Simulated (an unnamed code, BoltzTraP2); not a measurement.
# CSO: band edges, effective masses and transport, part 4 of 4

How do electrons and holes move in CSO? Find the band edges, their curvature and the transport coefficients against doping.

unnamed code; DFT PBEsol, scalar-relativistic, plane waves, PAW.

So far, hole density-of-states mass at 300 K (m_e): step 10 (transport from the interpolated bands) 11.8.

## 11. BoltzTraP2

A public code on the same bands checks the own sums.

This step: DFT PBEsol, scalar-relativistic, plane waves, PAW; rigid bands, constant relaxation time (BoltzTraP2 26.3.1).

Command:

```sh
$ btp2 -vv -n 2 interpolate -m 5 -e -0.16 -E 0.16 boltztrap.boltztrap
$ btp2 -vv -n 2 integrate interpolation.bt2 300:1000:300
```

Numbers of over 12 decimals in the logs are rounded to 6 here.

Output:

```text
[... loader messages cut ...]
INFO    │ successfully loaded a VASP calculation
INFO    │ Fermi energy: 0.034311
INFO    │ Number of independent second-order linear response tensors: 4
INFO    │ Nvalence (before BANDANA) = 16.0
INFO    │ BANDANA output
INFO    │ 6 -0.075602 -0.060318 True
INFO    │ 7 -0.074925 -0.054768 True
INFO    │ 8 0.123391 0.155039 True
INFO    │ 9 0.125255 0.155537 True
INFO    │ 10 0.150634 0.243747 True
INFO    │ Nvalence (after BANDANA chops off low and high lying bands) = 4.0
INFO    │ there are 282 irreducible k points in the input
INFO    │ 1410 irreducible k points have been requested
INFO    │ 4 unique rotations
INFO    │ 5640 total k points in the sphere
INFO    │ 1488 irreducible k points have been generated
INFO    │ the interpolation took 0.138 s
INFO    │ about to save the results to <dir>
INFO    │ saving the results took 0.0313 s
INFO    │ successfully loaded a BT2 calculation
INFO    │ Fermi energy: 0.034311
INFO    │ sucessfully loaded interpolation.bt2
INFO    │ rebuilding the bands took 0.156 s
INFO    │ computing the DOS took 0.0874 s
INFO    │ smoothing the DOS took 0.0018 s
INFO    │ Temperatures: [300. 600. 900.]
INFO    │ Fermi level from DFT: 0.034311
INFO    │ Refined Fermi level: 0.034144
INFO    │ Intrinsic chemical potential for each T: [0.03414426 0.03414426 0.03414426]
INFO    │ Chemical potentials: [-4.91561577e-02 -4.86815114e-02 -4.82068651e-02 -4.77322189e-02
INFO    │  ...
INFO    │ computing the FD moments took 0.147 s
INFO    │ trace output file: interpolation.trace
INFO    │ conductivity/seebeck output file: interpolation.condtens
INFO    │ Hall coefficient output file: interpolation.halltens
INFO    │ JSON output file: interpolation.btj
```

Elapsed: 4.9 s, on 2 threads of Intel Xeon Platinum 8488C (Sapphire Rapids), shared host; peak memory 0.48 GiB; 5.1 s of CPU time.

Resolved: 1.6 or more steps of the interpolation mesh to the thermal or Fermi wavevector, and some 400 points in the thermal shell; interpolated between the rows of .condtens and .halltens to the stated doping. Transport, by row:

```
T (K)  doping (cm^-3, + holes)  mu - E_VBM (eV)  S x (uV/K)  S y (uV/K)  S z (uV/K)  sigma/tau x (1/(Ω m s))  sigma/tau y (1/(Ω m s))  sigma/tau z (1/(Ω m s))  kappa_e/tau x (W/(m K s))  kappa_e/tau y (W/(m K s))  kappa_e/tau z (W/(m K s))  R_H xyz, B along z (cm³/C)  resolved by the mesh
  300                 -1.00e21             4.87      -182.2      -151.7      -180.3                  1.02e19                  4.73e18                  9.37e18                    7.29e13                    3.06e13                    6.65e13                    -0.00519                    no
  300                 -3.00e20            4.829      -262.9        -233      -260.6                  3.23e18                  1.68e18                  2.98e18                    2.28e13                    9.50e12                    2.09e13                     -0.0184                   yes
  300                 -1.00e20            4.797      -350.7      -321.8      -348.2                  1.10e18                  5.92e17                  1.02e18                    7.64e12                    3.16e12                    7.02e12                     -0.0563                   yes
  300                 -3.00e19            4.765        -452      -423.5      -449.3                  3.32e17                  1.81e17                  3.08e17                    2.29e12                    9.47e11                    2.11e12                      -0.189                   yes
  300                 -1.00e19            4.736      -545.9      -517.6      -543.3                  1.11e17                  6.08e16                  1.03e17                    7.63e11                    3.15e11                    7.02e11                      -0.569                   yes
  300                 -1.00e18            4.676      -743.9      -715.7      -741.2                  1.11e16                  6.10e15                  1.03e16                    7.59e10                    3.13e10                    6.98e10                       -5.69                   yes
  300                  1.00e18            0.179       811.4       792.8       813.8                  4.46e15                  5.21e15                  4.97e15                    2.05e10                    2.11e10                    2.25e10                        5.48                   yes
  600                 -1.00e21            4.815      -271.8      -253.9      -269.2                  9.50e18                  3.59e18                  8.64e18                    8.69e13                    3.61e13                    7.84e13                    -0.00376                   yes
  600                 -3.00e20            4.747      -370.7      -350.3        -368                  2.89e18                  1.14e18                  2.63e18                    2.70e13                    1.13e13                    2.44e13                     -0.0137                   yes
  600                 -1.00e20            4.689      -463.7      -442.6        -461                  9.66e17                  3.85e17                  8.81e17                    9.08e12                    3.83e12                    8.21e12                     -0.0424                   yes
  600                 -3.00e19            4.626      -566.9      -545.6      -564.2                  2.90e17                  1.16e17                  2.65e17                    2.74e12                    1.15e12                    2.47e12                      -0.142                   yes
  600                 -1.00e19            4.569      -661.4        -640      -658.7                  9.68e16                  3.88e16                  8.83e16                    9.12e11                    3.85e11                    8.25e11                      -0.429                   yes
  600                 -1.00e18             4.45      -859.6      -838.2      -856.9                  9.68e15                  3.88e15                  8.83e15                    9.08e10                    3.84e10                    8.21e10                       -4.29                   yes
  600                  1.00e18           0.4184       888.8       863.2       885.3                  3.45e15                  3.48e15                  3.84e15                    2.69e10                    2.15e10                    2.73e10                        4.84                   yes
  600                  1.00e19           0.2993       690.4       664.8       686.9                  3.45e16                  3.48e16                  3.84e16                    2.69e11                    2.15e11                    2.73e11                       0.484                   yes
  600                  3.00e19           0.2424       595.7       570.1       592.2                  1.04e17                  1.04e17                  1.15e17                    8.08e11                    6.46e11                    8.18e11                       0.161                   yes
  600                  1.00e20           0.1798       492.1       466.5       488.6                  3.44e17                  3.47e17                  3.83e17                    2.69e12                    2.15e12                    2.72e12                      0.0482                   yes
  900                 -1.00e21            4.745      -307.5      -297.2        -305                  8.70e18                  3.05e18                  7.86e18                    9.03e13                    3.35e13                    8.06e13                     -0.0024                   yes
  900                 -3.00e20            4.647      -410.1      -398.7      -407.6                  2.63e18                  9.38e17                  2.38e18                    2.74e13                    1.03e13                    2.45e13                    -0.00888                   yes
  900                 -1.00e20             4.56      -504.4      -492.7      -501.9                  8.80e17                  3.15e17                  7.96e17                    9.16e12                    3.47e12                    8.19e12                     -0.0274                   yes
  900                 -3.00e19            4.466      -608.1      -596.2      -605.5                  2.64e17                  9.48e16                  2.39e17                    2.75e12                    1.04e12                    2.46e12                     -0.0923                   yes
  900                 -1.00e19            4.381      -702.7      -690.8      -700.1                  8.81e16                  3.16e16                  7.97e16                    9.17e11                    3.48e11                    8.20e11                      -0.278                   yes
  900                 -1.00e18            4.202      -901.1      -889.1      -898.5                  8.81e15                  3.16e15                  7.97e15                    9.17e10                    3.48e10                    8.20e10                       -2.78                   yes
  900                  1.00e18           0.6761       923.8         897       917.2                  2.89e15                  2.59e15                  3.14e15                    2.55e10                    1.84e10                    2.51e10                        3.77                   yes
  900                  1.00e19           0.4975       725.3       698.6       718.7                  2.89e16                  2.59e16                  3.14e16                    2.55e11                    1.84e11                    2.51e11                       0.377                   yes
  900                  3.00e19           0.4122       630.7       603.9       624.1                  8.67e16                  7.76e16                  9.42e16                    7.64e11                    5.52e11                    7.53e11                       0.126                   yes
  900                  1.00e20           0.3185         527       500.2       520.3                  2.89e17                  2.58e17                  3.14e17                    2.55e12                    1.84e12                    2.51e12                      0.0375                   yes
  900                  3.00e20           0.2325       432.4       405.5       425.7                  8.63e17                  7.69e17                  9.36e17                    7.62e12                    5.50e12                    7.51e12                      0.0124                   yes
```

Where its mesh resolves the carriers it lies within 2 µV/K of the own sums, in the mean over directions.

## 12. What came out

```
gap                                                      : 4.836 eV, indirect
valence-band maximum                                     : V2
conduction-band minimum                                  : k = (0.09, -0.13, 0.09)
electron masses (mₑ)                                     : 1.06, 1.94, 3.98
electron valleys                                         : 4
hole masses (mₑ)                                         : 2.81, 5.17, 13.2
hole valleys                                             : 2
Seebeck coefficient at 300 K, n-type 1e19 cm⁻³ (x, y, z) : -548, -517, -548 µV/K
Seebeck coefficient at 300 K, p-type 1e19 cm⁻³ (x, y, z) : 615, 596, 616 µV/K
```

In words: CSO has an indirect gap of 4.84 eV at this level, from V2 to k = (0.09, -0.13, 0.09), with conductivity masses of 1.8 mₑ (from the curvature) for electrons and 4.8 mₑ for holes. The thermal electron mass at 300 K is 3.1 mₑ, far from the curvature value, so the band is not a simple parabola over kT or further valleys take part. The conduction valley is strongly anisotropic: its heaviest mass is 3.8 times its lightest. A second conduction valley lies only 0.003 eV higher, about kT at 300 K or less and within the error of the functional, so it shares the electrons and the place of the minimum is not settled. At 1e20 cm⁻³ and 300 K the power factor over τ is larger for electrons, by a factor of 1.3; equal relaxation times are assumed, which favours heavy bands. BoltzTraP2 and the finer own interpolation differ by 0 µV/K in the median over 27 shared points, 2 at most. Between 1e17 and 1e18 cm⁻³ the Seebeck coefficient of holes falls by 198 µV/K, the (k/e) ln 10 = 198 µV/K a decade of a non-degenerate gas. At 300 K and 1e18 cm⁻³ the holes give a Lorenz number of 1.46e-8 V²/K², against 1.86e-8 for one parabolic band: bands that are flat along one direction or narrow against kT pull it down (1.49e-8 in two dimensions). At 300 K and 1e18 cm⁻³ the electrons give a Lorenz number of 2.15e-8 V²/K², against 1.86e-8 for one parabolic band: non-parabolic or further bands raise it, and so does an edge that the interpolation resolves poorly, so the value is rough. Holes this heavy tend to trap themselves as small polarons, for which band transport fails. Semilocal functionals usually give gaps that are too small, and light masses that are too light along with them. Heavy hole masses rest on level differences of a few meV, which the changing plane-wave count disturbs at this cutoff; they can be off by a quarter.

[Launcher and loader lines and one remark on files are left out of these logs.]

[Logs are printed without paths, hosts, clocks, repeated set-up lines and the standing remarks that a program may print on its own settings, such as how far it seeks lower states.]

[Hosts, paths, dates, database ids (printed as entryN), source tags and the programs' standing remarks are cut or masked in the printed files.]
